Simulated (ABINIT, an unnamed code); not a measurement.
# SnS (Pnma): bands and cutoff in G0W0 with ABINIT, part 2 of 2

What does each rung of G0W0 on SnS (Pnma) buy?

ABINIT 10.8.3; PBE and many-body steps on it, plane waves. Known limits of the many-body steps: not at the basis limit; no spin-orbit coupling; coarse k mesh.

So far. Step 3 (Screening, 1×4×4 mesh, 95 bands, screening to 62.6 eV): Local fields lower ε∞ by 12 %. On a Γ-centred mesh this coarse the value itself is usually too large, while a short band sum pulls it down. Step 4 (95 bands, 62.6 eV): The gap on the mesh goes from 1.03 eV to 1.33 eV, a correction of +0.31 eV.

### Step 6. 184 bands, 114.3 eV

This step: G0W0 on PBE, plane waves, norm-conserving pseudopotentials.

Input file run.abi:

```
acell 3*1.0 Angstrom
rprim 
  11.200000000000 0.000000000000 0.000000000000
  0.000000000000 3.987000000000 0.000000000000
  0.000000000000 0.000000000000 4.334000000000
ntypat 2
znucl 50 16
natom 8
typat 1 1 1 1 2 2 2 2
xred 
  0.119400000000 0.250000000000 0.119800000000
  0.380600000000 0.750000000000 0.619800000000
  0.619400000000 0.250000000000 0.380200000000
  0.880600000000 0.750000000000 0.880200000000
  0.850800000000 0.250000000000 0.479300000000
  0.649200000000 0.750000000000 0.979300000000
  0.350800000000 0.250000000000 0.020700000000
  0.149200000000 0.750000000000 0.520700000000
pp_dirpath "pseudos"
pseudos "Sn.upf, S.upf"
ecut 38
ngkpt 1 4 4
nshiftk 1
shiftk 0 0 0
kptopt 1
chksymbreak 0
istwfk *1
occopt 1
irdwfk 1
optdriver 4
nband 184
gwcalctyp 0
ecutsigx 38
symsigma 1
nkptgw 3
kptgw 
  0.0000000000 0.0000000000 0.5000000000
  0.0000000000 0.0000000000 0.0000000000
  0.0000000000 0.2500000000 0.0000000000
bdgw 
  55 58
  55 58
  55 58
ecuteps 4.2
irdscr 1
ppmodel 1
indata_prefix "in"
outdata_prefix "out"
tmpdata_prefix "tmp"
```

Started as:

```sh
$ OMP_NUM_THREADS=1 mpirun -n 8 abinit run.abi > log
```

Numbers of over 12 decimals in the logs are rounded to 6 here.

Output:

```text
.Version 10.8.3 of ABINIT. v10.8.2 released Aug 2026.

 Symmetries : space group Pn m a (# 62); Bravais oP (primitive ortho.)
[... echo of the input left out ...]
== DATASET  1 ==================================================================
-   mpi_nproc: 8, omp_nthreads: 1 (-1 if OMP is not activated)

--- !DatasetInfo
iteration_state: {dtset: 1, }
dimensions: {natom: 8, nkpt: 9, mband: 184, nsppol: 1, nspinor: 1, nspden: 1, mpw: 14643, }
cutoff_energies: {ecut:  38.0, pawecutdg:  -1.0, }
electrons: {nelect:   1.12000000E+02, charge:   0.00000000E+00, occopt:   1.00000000E+00, tsmear:   1.00000000E-02, }

 SIGMA: Calculation of the GW corrections

 Based on a program developped by R.W. Godby, V. Olevano, G. Onida, and L. Reining.
 Incorporated in ABINIT by V. Olevano, G.-M. Rignanese, and M. Torrent.
.Using double precision arithmetic ; gwpc =  8

[... cell and pseudopotentials left out ...]
--------------------------------------------------------------------------------

 ==== K-mesh for the wavefunctions ====
 Number of points in the irreducible wedge :     9
[... list of points left out ...]
 Together with  8 symmetry operations and time-reversal symmetry
 yields    16 points in the full Brillouin Zone.

 ==== Q-mesh for screening function ====
 Number of points in the irreducible wedge :     9
[... list of points left out ...]
 Together with  8 symmetry operations and time-reversal symmetry
 yields    16 points in the full Brillouin Zone.

 vcoul_init : cutoff-mode = AUXILIARY_FUNCTION
 q-points for optical limit:   1
     1)      0.000010    0.000020    0.000030
 setmesh: FFT mesh size selected  =   128x   50x   54
          total number of points  =       345600

 Number of electrons calculated from density =  112.0000; Expected =  112.0000
[...]
number of plane-waves for wavefunctions         14641
 number of bands                                   184
 number of q-points in IBZ                           9
 number of frequencies                               2
 number of real frequencies                          1
 number of imag frequencies                          1

 matrix elements of self-energy operator (all in [eV])

 Perturbative Calculation

--- !SelfEnergy_ee
iteration_state: {dtset: 1, }
kpoint     : [   0.000,    0.000,    0.500, ]
spin       : 1
KS_gap     :    1.593
QP_gap     :    1.859
Delta_QP_KS:    0.266
data: !SigmaeeData |
     Band     E0 <VxcDFT>   SigX SigC(E0)      Z dSigC/dE  Sig(E)    E-E0       E
       55   6.425 -13.141 -13.819   0.882   0.787  -0.271 -12.980   0.160   6.585
       56   6.425 -13.141 -13.819   0.882   0.787  -0.271 -12.980   0.160   6.585
       57   8.019 -11.387  -7.920  -2.934   0.799  -0.251 -10.961   0.426   8.445
[...]
--- !SelfEnergy_ee
iteration_state: {dtset: 1, }
kpoint     : [   0.000,    0.000,    0.000, ]
spin       : 1
KS_gap     :    1.473
QP_gap     :    1.942
Delta_QP_KS:    0.469
data: !SigmaeeData |
     Band     E0 <VxcDFT>   SigX SigC(E0)      Z dSigC/dE  Sig(E)    E-E0       E
[...]
--- !SelfEnergy_ee
iteration_state: {dtset: 1, }
kpoint     : [   0.000,    0.250,    0.000, ]
spin       : 1
KS_gap     :    1.418
QP_gap     :    1.680
Delta_QP_KS:    0.262
data: !SigmaeeData |
     Band     E0 <VxcDFT>   SigX SigC(E0)      Z dSigC/dE  Sig(E)    E-E0       E
[...]
57   7.687 -10.739  -7.294  -3.010   0.798  -0.253 -10.392   0.347   8.034
       58   7.944 -10.945  -6.849  -3.493   0.799  -0.252 -10.463   0.482   8.426

== END DATASET(S) ==============================================================
================================================================================

 -outvars: echo values of variables after computation  --------
           etotal      0.0000000000E+00
            nband         184
             nkpt           9
          spgroup          62
 [... the other variables as echoed above ...]

 Calculation completed.
```

Hardware: 8 MPI ranks of AMD EPYC 9R45, shared host.

Numbers from this step:

- G0W0 gap on the points computed: 1.310 eV
- starting gap on the mesh: 1.028 eV
- k of the valence top: 0, 0, 0.5
- k of the conduction bottom: 0, 0, 0
- Z at the valence top: 0.787
- Z at the conduction bottom: 0.799
- least direct G0W0 gap on the computed points: 1.680 eV

Against G0W0 in ABINIT (1×4×4 mesh, 95 bands, screening to 62.6 eV, Godby-Needs plasmon pole), the gap moves by −0.025 eV.

### Step 7. Screening, 1×4×4 mesh, 370 bands, screening to 176.9 eV

This step: RPA screening on PBE, plane waves, norm-conserving pseudopotentials.

Changes to run.abi since step 6:

```diff
@@ -29,19 +29,8 @@
 irdwfk 1
-optdriver 4
-nband 184
-gwcalctyp 0
-ecutsigx 38
-symsigma 1
-nkptgw 3
-kptgw 
-  0.0000000000 0.0000000000 0.5000000000
-  0.0000000000 0.0000000000 0.0000000000
-  0.0000000000 0.2500000000 0.0000000000
-bdgw 
-  55 58
-  55 58
-  55 58
-ecuteps 4.2
-irdscr 1
-ppmodel 1
+optdriver 3
+nband 370
+ecuteps 6.5
+inclvkb 2
+awtr 1
+symchi 1
 indata_prefix "in"
```

Output:

```text
.Version 10.8.3 of ABINIT. v10.8.2 released Aug 2026.

 Symmetries : space group Pn m a (# 62); Bravais oP (primitive ortho.)
[... echo of the input left out ...]
== DATASET  1 ==================================================================
-   mpi_nproc: 8, omp_nthreads: 1 (-1 if OMP is not activated)

--- !DatasetInfo
iteration_state: {dtset: 1, }
dimensions: {natom: 8, nkpt: 9, mband: 370, nsppol: 1, nspinor: 1, nspden: 1, mpw: 14643, }
cutoff_energies: {ecut:  38.0, pawecutdg:  -1.0, }
[...]
--------------------------------------------------------------------------------
[... chi0 elements left out ...]
 For q-point:  0.000010 0.000020 0.000030
  dielectric constant =  13.1506
  dielectric constant without local fields =  15.0590

  Average fulfillment of the sum rule on Im[epsilon] for q-point    1 :     66.04  [%]
[... wings left out ...]
  q-point number  2        q = ( 0.000000, 0.250000, 0.000000) [r.l.u.]
--------------------------------------------------------------------------------
[... chi0 elements left out ...]
  Average fulfillment of the sum rule on Im[epsilon] for q-point    2 :     68.40  [%]

 [... 7 further q-points ...]
```

Numbers from this step:

```yaml
eps_infinity_with_local_fields_on_this_mesh_along_the_program_s_q_direction: 13.15
the_same_without_local_fields: 15.06
plasma_frequency: 28.25 eV
plane_waves_in_the_screening_matrix: 1045
```

### Step 8. 370 bands, 176.9 eV

This step: G0W0 on PBE, plane waves, norm-conserving pseudopotentials.

Changes to run.abi since step 7:

```diff
@@ -29,8 +29,19 @@
 irdwfk 1
-optdriver 3
+optdriver 4
 nband 370
+gwcalctyp 0
+ecutsigx 38
+symsigma 1
+nkptgw 3
+kptgw 
+  0.0000000000 0.0000000000 0.5000000000
+  0.0000000000 0.0000000000 0.0000000000
+  0.0000000000 0.2500000000 0.0000000000
+bdgw 
+  55 58
+  55 58
+  55 58
 ecuteps 6.5
-inclvkb 2
-awtr 1
-symchi 1
+irdscr 1
+ppmodel 1
 indata_prefix "in"
```

Output:

```text
.Version 10.8.3 of ABINIT. v10.8.2 released Aug 2026.

 Symmetries : space group Pn m a (# 62); Bravais oP (primitive ortho.)
[... echo of the input left out ...]
== DATASET  1 ==================================================================
-   mpi_nproc: 8, omp_nthreads: 1 (-1 if OMP is not activated)

--- !DatasetInfo
iteration_state: {dtset: 1, }
dimensions: {natom: 8, nkpt: 9, mband: 370, nsppol: 1, nspinor: 1, nspden: 1, mpw: 14643, }
cutoff_energies: {ecut:  38.0, pawecutdg:  -1.0, }
[...]
Band     E0 <VxcDFT>   SigX SigC(E0)      Z dSigC/dE  Sig(E)    E-E0       E
[...]
57   7.687 -10.739  -7.294  -3.386   0.799  -0.252 -10.692   0.047   7.734
       58   7.944 -10.945  -6.849  -3.878   0.798  -0.252 -10.771   0.174   8.119

== END DATASET(S) ==============================================================
================================================================================

 -outvars: echo values of variables after computation  --------
           etotal      0.0000000000E+00
            nband         370
             nkpt           9
          spgroup          62
 [... the other variables as echoed above ...]

 Calculation completed.
```

This step gave:

```yaml
g0w0_gap_on_the_points_computed: 1.393 eV
starting_gap_on_the_mesh: 1.028 eV
k_of_the_valence_top: 0, 0, 0.5
k_of_the_conduction_bottom: 0, 0, 0
least_direct_g0w0_gap_on_the_computed_points: 1.762 eV
```

Against G0W0 in ABINIT (1×4×4 mesh, 184 bands, screening to 114.3 eV, Godby-Needs plasmon pole), the gap moves by +0.083 eV.

### Step 9. Side by side

| run | mesh | bands | screening cutoff (eV) | DFT gap (eV) | gap on the mesh (eV) | direct (eV) | ε∞ used |
| --- | --- | --- | --- | --- | --- | --- | --- |
| 95 bands, 62.6 eV | 1×4×4 | 95 | 62.6 | 1.028 | 1.335 | 1.681 | 13.09 |
| 184 bands, 114.3 eV | 1×4×4 | 184 | 114.3 | 1.028 | 1.310 | 1.680 | 13.13 |
| 370 bands, 176.9 eV | 1×4×4 | 370 | 176.9 | 1.028 | 1.393 | 1.762 | 13.15 |

### Step 10. Outcome

- 95 bands, 62.6 eV: 1.335 eV
- 184 bands, 114.3 eV: 1.310 eV
- 370 bands, 176.9 eV: 1.393 eV
- known limits: not at the basis limit; no spin-orbit coupling; coarse k mesh

**Reading.** From the first rung to the last the gap moves by +0.06 eV. The gap turns back along the series, so no limit is drawn from it. In the G0W0 runs levels were corrected at 3 k points alone, so a gap called «on the mesh» is the least over those, and an edge elsewhere would be missed. A denser mesh or path gives a starting gap of 0.84 eV: the GW mesh misses a band edge, so its gaps are not the fundamental one. The 1×4×4 mesh is coarse for this cell, which bears on the long-range parts of exchange and screening. The many-body steps are scalar-relativistic: spin-orbit coupling is not in them.

[Paths, hosts, dates, memory and timing lines, banners, echoed tables and standing remarks are left out of the program output.]

[Logs are printed without paths, hosts, clocks, repeated set-up lines and the standing remarks that a program may print on its own settings, such as how far it seeks lower states.]

[Runs of the session that timed out or met a known fault of the program may be left out.]

[Hosts, paths, dates, database ids (printed as entryN), source tags and the programs' standing remarks are cut or masked in the printed files.]

[G0W0 gaps are taken among the corrected bands and points alone; a level outside them can change the order at an edge.]

[Where the unnamed code stands beside ABINIT at settings called matched, ABINIT's density can come from a denser mesh and the files from another edition; pairs whose starting gaps differed by over 0.03 eV were left out, so agreement reads better than it is.]
